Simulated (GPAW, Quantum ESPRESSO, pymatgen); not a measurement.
## GeS: relaxed cells against the measured structure

A determination of GeS (Zeitschrift fuer Kristallographie, Kristallgeometrie, Kristallphysik, Kristallchemie (145,1977-148,1979) 148 295 1978; from the Crystallography Open Database) has the symmetry Pnma by its coordinates and, in the standard setting, a = 10.4810 Å, b = 3.6460 Å, c = 4.2990 Å; the temperature isn't stated. Of 2 other database entries left by a screen for date, conditions and known doubts (one for each paper, copies merged, outliers from papers on other subjects dropped), 1 agrees within 0.3 % on the edges; their volumes differ by -0.3 to -0.3 %. An edge of 10.494 Å at 300 K is reported in arxiv:2405.14817. The paper may order the axes otherwise. The calculations give a static lattice, without the thermal and zero-point expansion that the measured cell holds, so a cell somewhat smaller than measured can be the better one. How near does each level of theory come, and at what cost?

Calculated with Quantum ESPRESSO 7.5; plane-wave DFT, scalar-relativistic, without spin-orbit coupling; levels PBE, PBEsol, vdW-DF-cx and PBE-D3(BJ), program as each step says.

## 1. Set-up

Symmetry: Pnma, No. 62, orthorhombic system. The conventional cell has a = 10.481 Å, b = 3.646 Å, c = 4.299 Å, α = 90.00°, β = 90.00°, γ = 90.00°. Ge has 3 S at 2.44 to 2.45 Å nearest. Nearest to S lie 3 Ge at 2.44 to 2.45 Å. Farther neighbours and most contacts between anions are not listed.

## 2. PBE, the base run (Quantum ESPRESSO, GBRV 1.5 ultrasoft)

PBE is the base level; it sets the cell against which the other runs are read. The cutoff is 544 eV.

File pw.in:

```
&control
  calculation = 'vc-relax'
  pseudo_dir = './'
  outdir = './tmp'
  disk_io = 'none'
  tstress = .true.
  tprnfor = .true.
  forc_conv_thr = 3.89e-04
  etot_conv_thr = 1.0e-4
  nstep = 60
/
&system
  ibrav = 0
  nat = 8
  ntyp = 2
  ecutwfc = 40
  ecutrho = 240
  occupations = 'smearing'
  smearing = 'fd'
  degauss = 0.00367
/
&electrons
  conv_thr = 4.0e-08
  mixing_beta = 0.4
  electron_maxstep = 120
/
&ions
/
&cell
  press_conv_thr = 0.15
/
ATOMIC_SPECIES
  Ge 72.630 ge_pbe_v1.4.uspp.F.UPF
  S 32.060 s_pbe_v1.4.uspp.F.UPF
CELL_PARAMETERS angstrom
  10.48100000 0.00000000 0.00000000
  0.00000000 3.64600000 0.00000000
  0.00000000 0.00000000 4.29900000
ATOMIC_POSITIONS crystal
  Ge 0.12210000 0.25000000 0.12770000
  Ge 0.37790000 0.75000000 0.62770000
  Ge 0.62210000 0.25000000 0.37230000
  Ge 0.87790000 0.75000000 0.87230000
  S 0.84950000 0.25000000 0.50230000
  S 0.65050000 0.75000000 0.00230000
  S 0.34950000 0.25000000 0.99770000
  S 0.15050000 0.75000000 0.49770000
K_POINTS automatic
  3 7 6 0 0 0
```

The run is started by

```sh
$ OMP_NUM_THREADS=1 mpirun -n 4 pw.x -nk 4 -in pw.in > pw.x.log
```

The log of the run:

```text
Program PWSCF v.7.5 starts

     This program is part of the open-source Quantum ESPRESSO suite
     for quantum simulation of materials; please cite
         "P. Giannozzi et al., J. Phys.:Condens. Matter 21 395502 (2009);
         "P. Giannozzi et al., J. Phys.:Condens. Matter 29 465901 (2017);
         "P. Giannozzi et al., J. Chem. Phys. 152 154105 (2020);
          URL
     in publications or presentations arising from this work. More details at

     Parallel version (MPI & OpenMP), running on       4 processor cores
     Number of MPI processes:                 4
     Threads/MPI process:                     1

     MPI processes distributed on     1 nodes
     215394 MiB available memory on the printing compute node when the environment starts

     Current dimensions of program PWSCF are:
     Max number of different atomic species (ntypx) = 10
     Max number of k-points (npk) =  40000
     Max angular momentum in pseudopotentials (lmaxx) =  4
     Message from routine setup:
     using ibrav=0 with symmetry is DISCOURAGED, use correct ibrav instead

     K-points division:     npool     =       4
     Subspace diagonalization in iterative solution of the eigenvalue problem:
     a serial algorithm will be used

     G-vector sticks info
     --------------------
     sticks:   dense  smooth     PW     G-vecs:    dense   smooth      PW
     Sum        2593    1725    517                69533    37905    6129

     Using Slab Decomposition

     bravais-lattice index     =            0
     lattice parameter (alat)  =      19.8062  a.u.
     unit-cell volume          =    1108.6218 (a.u.)^3
     number of atoms/cell      =            8
     number of atomic types    =            2
     number of electrons       =        80.00
     number of Kohn-Sham states=           48
     kinetic-energy cutoff     =      40.0000  Ry
     charge density cutoff     =     240.0000  Ry
     scf convergence threshold =      4.0E-08
     mixing beta               =       0.4000
     number of iterations used =            8  plain     mixing
     energy convergence thresh.=      1.0E-04
     force convergence thresh. =      3.9E-04
     press convergence thresh. =      1.5E-01
     Exchange-correlation=  SLA  PW   PBX  PBC
                           (   1   4   3   4   0   0   0)
     nstep                     =           60

     celldm(1)=  19.806220  celldm(2)=   0.000000  celldm(3)=   0.000000
     celldm(4)=   0.000000  celldm(5)=   0.000000  celldm(6)=   0.000000

     crystal axes: (cart. coord. in units of alat)
               a(1) = (   1.000000   0.000000   0.000000 )
               a(2) = (   0.000000   0.347868   0.000000 )
               a(3) = (   0.000000   0.000000   0.410171 )

     reciprocal axes: (cart. coord. in units 2 pi/alat)
               b(1) = (  1.000000  0.000000  0.000000 )
               b(2) = (  0.000000  2.874657  0.000000 )
               b(3) = (  0.000000  0.000000  2.438009 )

     PseudoPot. # 1 for Ge read from file:
     ./ge_pbe_v1.4.uspp.F.UPF
     Pseudo is Ultrasoft + core correction, Zval = 14.0
     Generated by new atomic code, or converted to UPF format
     Using radial grid of  873 points,  6 beta functions with:
                l(1) =   0
                l(2) =   0
                l(3) =   1
                l(4) =   1
                l(5) =   2
                l(6) =   2
     Q(r) pseudized with  8 coefficients,  rinner =    1.400   1.400   1.400
                                                       1.400   1.400

     PseudoPot. # 2 for S  read from file:
     ./s_pbe_v1.4.uspp.F.UPF
     Pseudo is Ultrasoft + core correction, Zval =  6.0
     Generated by new atomic code, or converted to UPF format
     Using radial grid of  907 points,  6 beta functions with:
                l(1) =   0
                l(2) =   0
                l(3) =   1
                l(4) =   1
[...]
Q(r) pseudized with  8 coefficients,  rinner =    1.300   1.300   1.300
                                                       1.300   1.300

     atomic species   valence    mass     pseudopotential
     Ge               14.00    72.63000     Ge( 1.00)
     S                 6.00    32.06000     S ( 1.00)

      8 Sym. Ops., with inversion, found ( 6 have fractional translation)

   Cartesian axes

     site n.     atom                  positions (alat units)
         1        Ge     tau(   1) = (   0.1221000   0.0869669   0.0523788  )
         2        Ge     tau(   2) = (   0.3779000   0.2609007   0.2574642  )
         3        Ge     tau(   3) = (   0.6221000   0.0869669   0.1527066  )
         4        Ge     tau(   4) = (   0.8779000   0.2609007   0.3577920  )
         5        S      tau(   5) = (   0.8495000   0.0869669   0.2060288  )
         6        S      tau(   6) = (   0.6505000   0.2609007   0.0009434  )
         7        S      tau(   7) = (   0.3495000   0.0869669   0.4092274  )
         8        S      tau(   8) = (   0.1505000   0.2609007   0.2041420  )

     number of k points=    32  Fermi-Dirac smearing, width (Ry)=  0.0037
     [... k-point list left out ...]

     Dense  grid:    69533 G-vectors     FFT dimensions: ( 100,  36,  48)

     Smooth grid:    37905 G-vectors     FFT dimensions: (  80,  30,  36)

[...]
a(3) = (   0.000000   0.000000   0.422796 )

     reciprocal axes: (cart. coord. in units 2 pi/alat)
               b(1) = (  0.972988  0.000000  0.000000 )
               b(2) = (  0.000000  2.853466  0.000000 )
               b(3) = (  0.000000  0.000000  2.365207 )

     PseudoPot. # 1 for Ge read from file:
     ./ge_pbe_v1.4.uspp.F.UPF
     Pseudo is Ultrasoft + core correction, Zval = 14.0
     Generated by new atomic code, or converted to UPF format
     Using radial grid of  873 points,  6 beta functions with:
[...]
Q(r) pseudized with  8 coefficients,  rinner =    1.400   1.400   1.400
                                                       1.400   1.400

     PseudoPot. # 2 for S  read from file:
     ./s_pbe_v1.4.uspp.F.UPF
     Pseudo is Ultrasoft + core correction, Zval =  6.0
     Generated by new atomic code, or converted to UPF format
     Using radial grid of  907 points,  6 beta functions with:
[...]
l(2) =   0
                l(3) =   1
                l(4) =   1
                l(5) =   2
                l(6) =   2
     Q(r) pseudized with  8 coefficients,  rinner =    1.300   1.300   1.300
                                                       1.300   1.300

     atomic species   valence    mass     pseudopotential
     Ge               14.00    72.63000     Ge( 1.00)
     S                 6.00    32.06000     S ( 1.00)

      8 Sym. Ops., with inversion, found ( 6 have fractional translation)

   Cartesian axes

     site n.     atom                  positions (alat units)
         1        Ge     tau(   1) = (   0.1294171   0.0876127   0.0556529  )
         2        Ge     tau(   2) = (   0.3844640   0.2628382   0.2670509  )
         3        Ge     tau(   3) = (   0.6432981   0.0876127   0.1557450  )
         4        Ge     tau(   4) = (   0.8983450   0.2628382   0.3671430  )
         5        S      tau(   5) = (   0.8708632   0.0876127   0.2131719  )
         6        S      tau(   6) = (   0.6707799   0.2628382   0.0017740  )
         7        S      tau(   7) = (   0.3569822   0.0876127   0.4210219  )
         8        S      tau(   8) = (   0.1568989   0.2628382   0.2096240  )

     number of k points=    32  Fermi-Dirac smearing, width (Ry)=  0.0037
     [... k-point list left out ...]

     Dense  grid:    74283 G-vectors     FFT dimensions: ( 108,  36,  48)

     Smooth grid:    40375 G-vectors     FFT dimensions: (  90,  30,  36)

     Estimated max dynamical RAM per process >     153.56 MB

     Estimated total dynamical RAM >     559.81 MB

     Check: negative core charge=   -0.000001

     Initial potential from superposition of free atoms

     starting charge      79.9964, renormalised to      80.0000
     Starting wfcs are   52 randomized atomic wfcs

[...]
per-process dynamical memory:    95.4 Mb

     Self-consistent Calculation

[...]
c_bands:  1 eigenvalues not converged
[...]
total energy              =    -951.15065980 Ry
[...]
iteration #  7     ecut=    40.00 Ry     beta= 0.40
     Davidson diagonalization with overlap
     ethr =  2.68E-09,  avg # of iterations =  3.8

     total cpu time spent up to now is      492.7 secs

     total energy              =    -951.15066066 Ry
     estimated scf accuracy    <       0.00000034 Ry

     iteration #  8     ecut=    40.00 Ry     beta= 0.40
     Davidson diagonalization with overlap
     ethr =  4.30E-10,  avg # of iterations =  3.5

     total cpu time spent up to now is      496.8 secs

     total energy              =    -951.15066078 Ry
     estimated scf accuracy    <       0.00000007 Ry

     iteration #  9     ecut=    40.00 Ry     beta= 0.40
     Davidson diagonalization with overlap
     ethr =  8.94E-11,  avg # of iterations =  3.5

     total cpu time spent up to now is      500.8 secs

     total energy              =    -951.15066080 Ry
     estimated scf accuracy    <          8.0E-09 Ry

     iteration # 10     ecut=    40.00 Ry     beta= 0.40
     Davidson diagonalization with overlap
     ethr =  9.97E-12,  avg # of iterations =  3.8

     total cpu time spent up to now is      505.2 secs

     total energy              =    -951.15066081 Ry
     estimated scf accuracy    <          1.9E-09 Ry

     iteration # 11     ecut=    40.00 Ry     beta= 0.40
     Davidson diagonalization with overlap
     ethr =  2.44E-12,  avg # of iterations =  2.1

     total cpu time spent up to now is      508.9 secs

     End of self-consistent calculation
     [... eigenvalues left out ...]
     the Fermi energy is     7.2817 ev

!    total energy              =    -951.15066081 Ry
     estimated scf accuracy    <          1.3E-10 Ry
     smearing contrib. (-TS)   =      -0.00000002 Ry
     internal energy E=F+TS    =    -951.15066079 Ry

     The total energy is F=E-TS. E is the sum of the following terms:
     one-electron contribution =    -569.64427990 Ry
     hartree contribution      =     346.58527929 Ry
     xc contribution           =    -266.60954703 Ry
     ewald contribution        =    -461.48211316 Ry

     convergence has been achieved in  11 iterations

     Forces acting on atoms (cartesian axes, Ry/au):

[...]
atom    4 type  1   force =     0.00006554   -0.00000000   -0.00013059
     atom    5 type  2   force =     0.00000952    0.00000000    0.00000558
     atom    6 type  2   force =    -0.00000952    0.00000000    0.00000558
     atom    7 type  2   force =     0.00000952    0.00000000   -0.00000558
     atom    8 type  2   force =    -0.00000952    0.00000000   -0.00000558

     Total force =     0.000293     Total SCF correction =     0.000021

     Computing stress (Cartesian axis) and pressure

          total   stress  (Ry/bohr**3)                   (kbar)     P=        0.33
   0.00000234   0.00000000   0.00000000            0.34        0.00        0.00
   0.00000000   0.00000061   0.00000000            0.00        0.09        0.00
   0.00000000   0.00000000   0.00000375            0.00        0.00        0.55

     Message from routine punch:
     Nothing written, as per user request (disk_io='none')

     [... timings left out ...]
=------------------------------------------------------------------------------=
   JOB DONE.
=------------------------------------------------------------------------------=
```

Wall time 8.5 min (4 MPI ranks of Arm Neoverse V2, shared host); peak memory 0.72 GiB; 34 min of CPU time.

The steps of the relaxation:

```csv
step,energy less that of the first step (eV),largest force (eV/Å),volume (Å³)
1,0.0000,0.1558,164.28
2,-0.0266,0.0396,166.32
3,-0.0404,0.0742,168.55
4,-0.0442,0.1155,169.98
5,-0.0468,0.1193,170.98
6,-0.0498,0.1008,172.01
7,-0.0535,0.0493,173.35
8,-0.0550,0.0205,173.91
9,-0.0559,0.0280,174.04
10,-0.0567,0.0342,174.12
11,-0.0578,0.0360,174.28
12,-0.0590,0.0277,174.66
13,-0.0594,0.0122,175.11
14,-0.0595,0.0056,175.27
15,-0.0595,0.0038,175.33
16,-0.0606,0.0038,175.33
```

```csv
"conventional cell, symmetrised",before,after,change
a (Å),10.481,10.772,+2.8 %
b (Å),3.646,3.673,+0.7 %
c (Å),4.299,4.431,+3.1 %
volume (Å³/atom),20.54,21.92,+6.7 %
```

The atoms that moved most (Å, as changes of fractional coordinates times the final cell):

```csv
atom,dx,dy,dz,length
Ge2,-0.041,0.000,0.017,0.045
Ge1,0.041,0.000,0.017,0.045
Ge4,-0.041,0.000,-0.017,0.045
Ge3,0.041,0.000,-0.017,0.045
S5,-0.023,0.000,0.008,0.025
S6,0.023,0.000,0.008,0.025
S8,0.023,0.000,-0.008,0.025
S7,-0.023,0.000,-0.008,0.025
```

The relaxed structure:

```cif
data_structure
_symmetry_space_group_name_H-M 'P 1'
_symmetry_Int_Tables_number 1
_cell_length_a 10.7720
_cell_length_b 3.6731
_cell_length_c 4.4313
_cell_angle_alpha 90.000
_cell_angle_beta 90.000
_cell_angle_gamma 90.000
_cell_volume 175.33
loop_
_atom_site_label
_atom_site_type_symbol
_atom_site_fract_x
_atom_site_fract_y
_atom_site_fract_z
_atom_site_occupancy
Ge1 Ge 0.12592 0.25000 0.13163 1
Ge2 Ge 0.37408 0.75000 0.63163 1
Ge3 Ge 0.62592 0.25000 0.36837 1
Ge4 Ge 0.87408 0.75000 0.86837 1
S5 S 0.84734 0.25000 0.50420 1
S6 S 0.65266 0.75000 0.00420 1
S7 S 0.34734 0.25000 0.99580 1
S8 S 0.15266 0.75000 0.49580 1
```

Quantum ESPRESSO ends a cell relaxation with one calculation on a basis chosen anew, whose energy isn't comparable with those of the walk. The program keeps the symmetry of the start, so no distortion to lower symmetry was tested.

Conventional cell: a = 10.7720 Å (+2.78 %), b = 3.6731 Å (+0.74 %), c = 4.4313 Å (+3.08 %); volume 21.916 Å³ an atom.

PBE: volume error +6.7 %.

## 3. PBEsol

PBEsol was built with lattice constants of solids in mind.

Changes to pw.in since step 2:

```diff
@@ -32,4 +32,4 @@
 ATOMIC_SPECIES
-  Ge 72.630 ge_pbe_v1.4.uspp.F.UPF
-  S 32.060 s_pbe_v1.4.uspp.F.UPF
+  Ge 72.630 ge_pbesol_v1.4.uspp.F.UPF
+  S 32.060 s_pbesol_v1.4.uspp.F.UPF
 CELL_PARAMETERS angstrom
```

The log of the run:

```text
[banner, memory and clock lines left out]
Program PWSCF v.7.5 starts

          URL

     Message from routine setup:
     using ibrav=0 with symmetry is DISCOURAGED, use correct ibrav instead

     G-vector sticks info

     bravais-lattice index     =            0
     lattice parameter (alat)  =      19.8062  a.u.
     unit-cell volume          =    1108.6218 (a.u.)^3
     number of atoms/cell      =            8
[...]
SCF correction compared to forces is large: reduce conv_thr to get better values

     Computing stress (Cartesian axis) and pressure

          total   stress  (Ry/bohr**3)                   (kbar)     P=        0.28
[...]
0.00000000   0.00000097   0.00000000            0.00        0.14        0.00
   0.00000000   0.00000000   0.00000250            0.00        0.00        0.37

     Message from routine punch:
     Nothing written, as per user request (disk_io='none')

     [... timings left out ...]
[key lines of the parts left out:]
!    total energy              =    -948.98348683 Ry
the Fermi energy is     8.5504 ev
convergence has been achieved in  11 iterations
```

The job ended after 12 min (4 MPI ranks; peak memory 0.68 GiB; 48 min of CPU time).

Conventional cell: a = 10.2971 Å (-1.75 %), b = 3.6638 Å (+0.49 %), c = 4.1458 Å (-3.56 %); volume 19.551 Å³ an atom.

PBEsol: volume error -4.8 %, against +6.7 % for PBE; the edges move by 6.44 % at most.

## 4. vdW-DF-cx

vdW-DF-cx is a nonlocal functional that holds dispersion in the density itself; it runs on the PBE potentials.

Changes to pw.in since step 3:

```diff
@@ -20,2 +20,3 @@
   degauss = 0.00367
+  input_dft = 'vdw-df-cx'
 /
@@ -32,4 +33,4 @@
 ATOMIC_SPECIES
-  Ge 72.630 ge_pbesol_v1.4.uspp.F.UPF
-  S 32.060 s_pbesol_v1.4.uspp.F.UPF
+  Ge 72.630 ge_pbe_v1.4.uspp.F.UPF
+  S 32.060 s_pbe_v1.4.uspp.F.UPF
 CELL_PARAMETERS angstrom
```

The log of the run:

```text
[banner, memory and clock lines left out]
Program PWSCF v.7.5 starts

          URL

     IMPORTANT: XC functional enforced from input :
     Exchange-correlation= VDW-DF-CX
                           (   1   4  27   0   1   0   0)
     Any further DFT definition will be discarded
     Please, verify this is what you really want

     Message from routine setup:
     using ibrav=0 with symmetry is DISCOURAGED, use correct ibrav instead

[...]
0.00000000   0.00000000   0.00000651            0.00        0.00        0.96

     Message from routine punch:
     Nothing written, as per user request (disk_io='none')

     [... timings left out ...]
Note: The following floating-point exceptions are signalling: IEEE_UNDERFLOW_FLAG
Note: The following floating-point exceptions are signalling: IEEE_UNDERFLOW_FLAG
Note: The following floating-point exceptions are signalling: IEEE_UNDERFLOW_FLAG
Note: The following floating-point exceptions are signalling: IEEE_UNDERFLOW_FLAG
[key lines of the parts left out:]
!    total energy              =    -946.54360301 Ry
the Fermi energy is     8.3203 ev
convergence has been achieved in  11 iterations
```

Elapsed: 13 min, on 4 MPI ranks; peak memory 0.96 GiB.

Conventional cell: a = 10.3810 Å (-0.95 %), b = 3.6744 Å (+0.78 %), c = 4.1661 Å (-3.09 %); volume 19.864 Å³ an atom.

vdW-DF-cx: volume error -3.3 %, against +6.7 % for PBE; the edges move by 5.98 % at most.

(Continued in part 2 of 2.)

[Logs are printed without paths, hosts, clocks, repeated set-up lines and the standing remarks that a program may print on its own settings, such as how far it seeks lower states.]

[Hosts, paths, dates, database ids (printed as entryN), source tags and the programs' standing remarks are cut or masked in the printed files.]

[Quantum ESPRESSO's closing line is left out.]
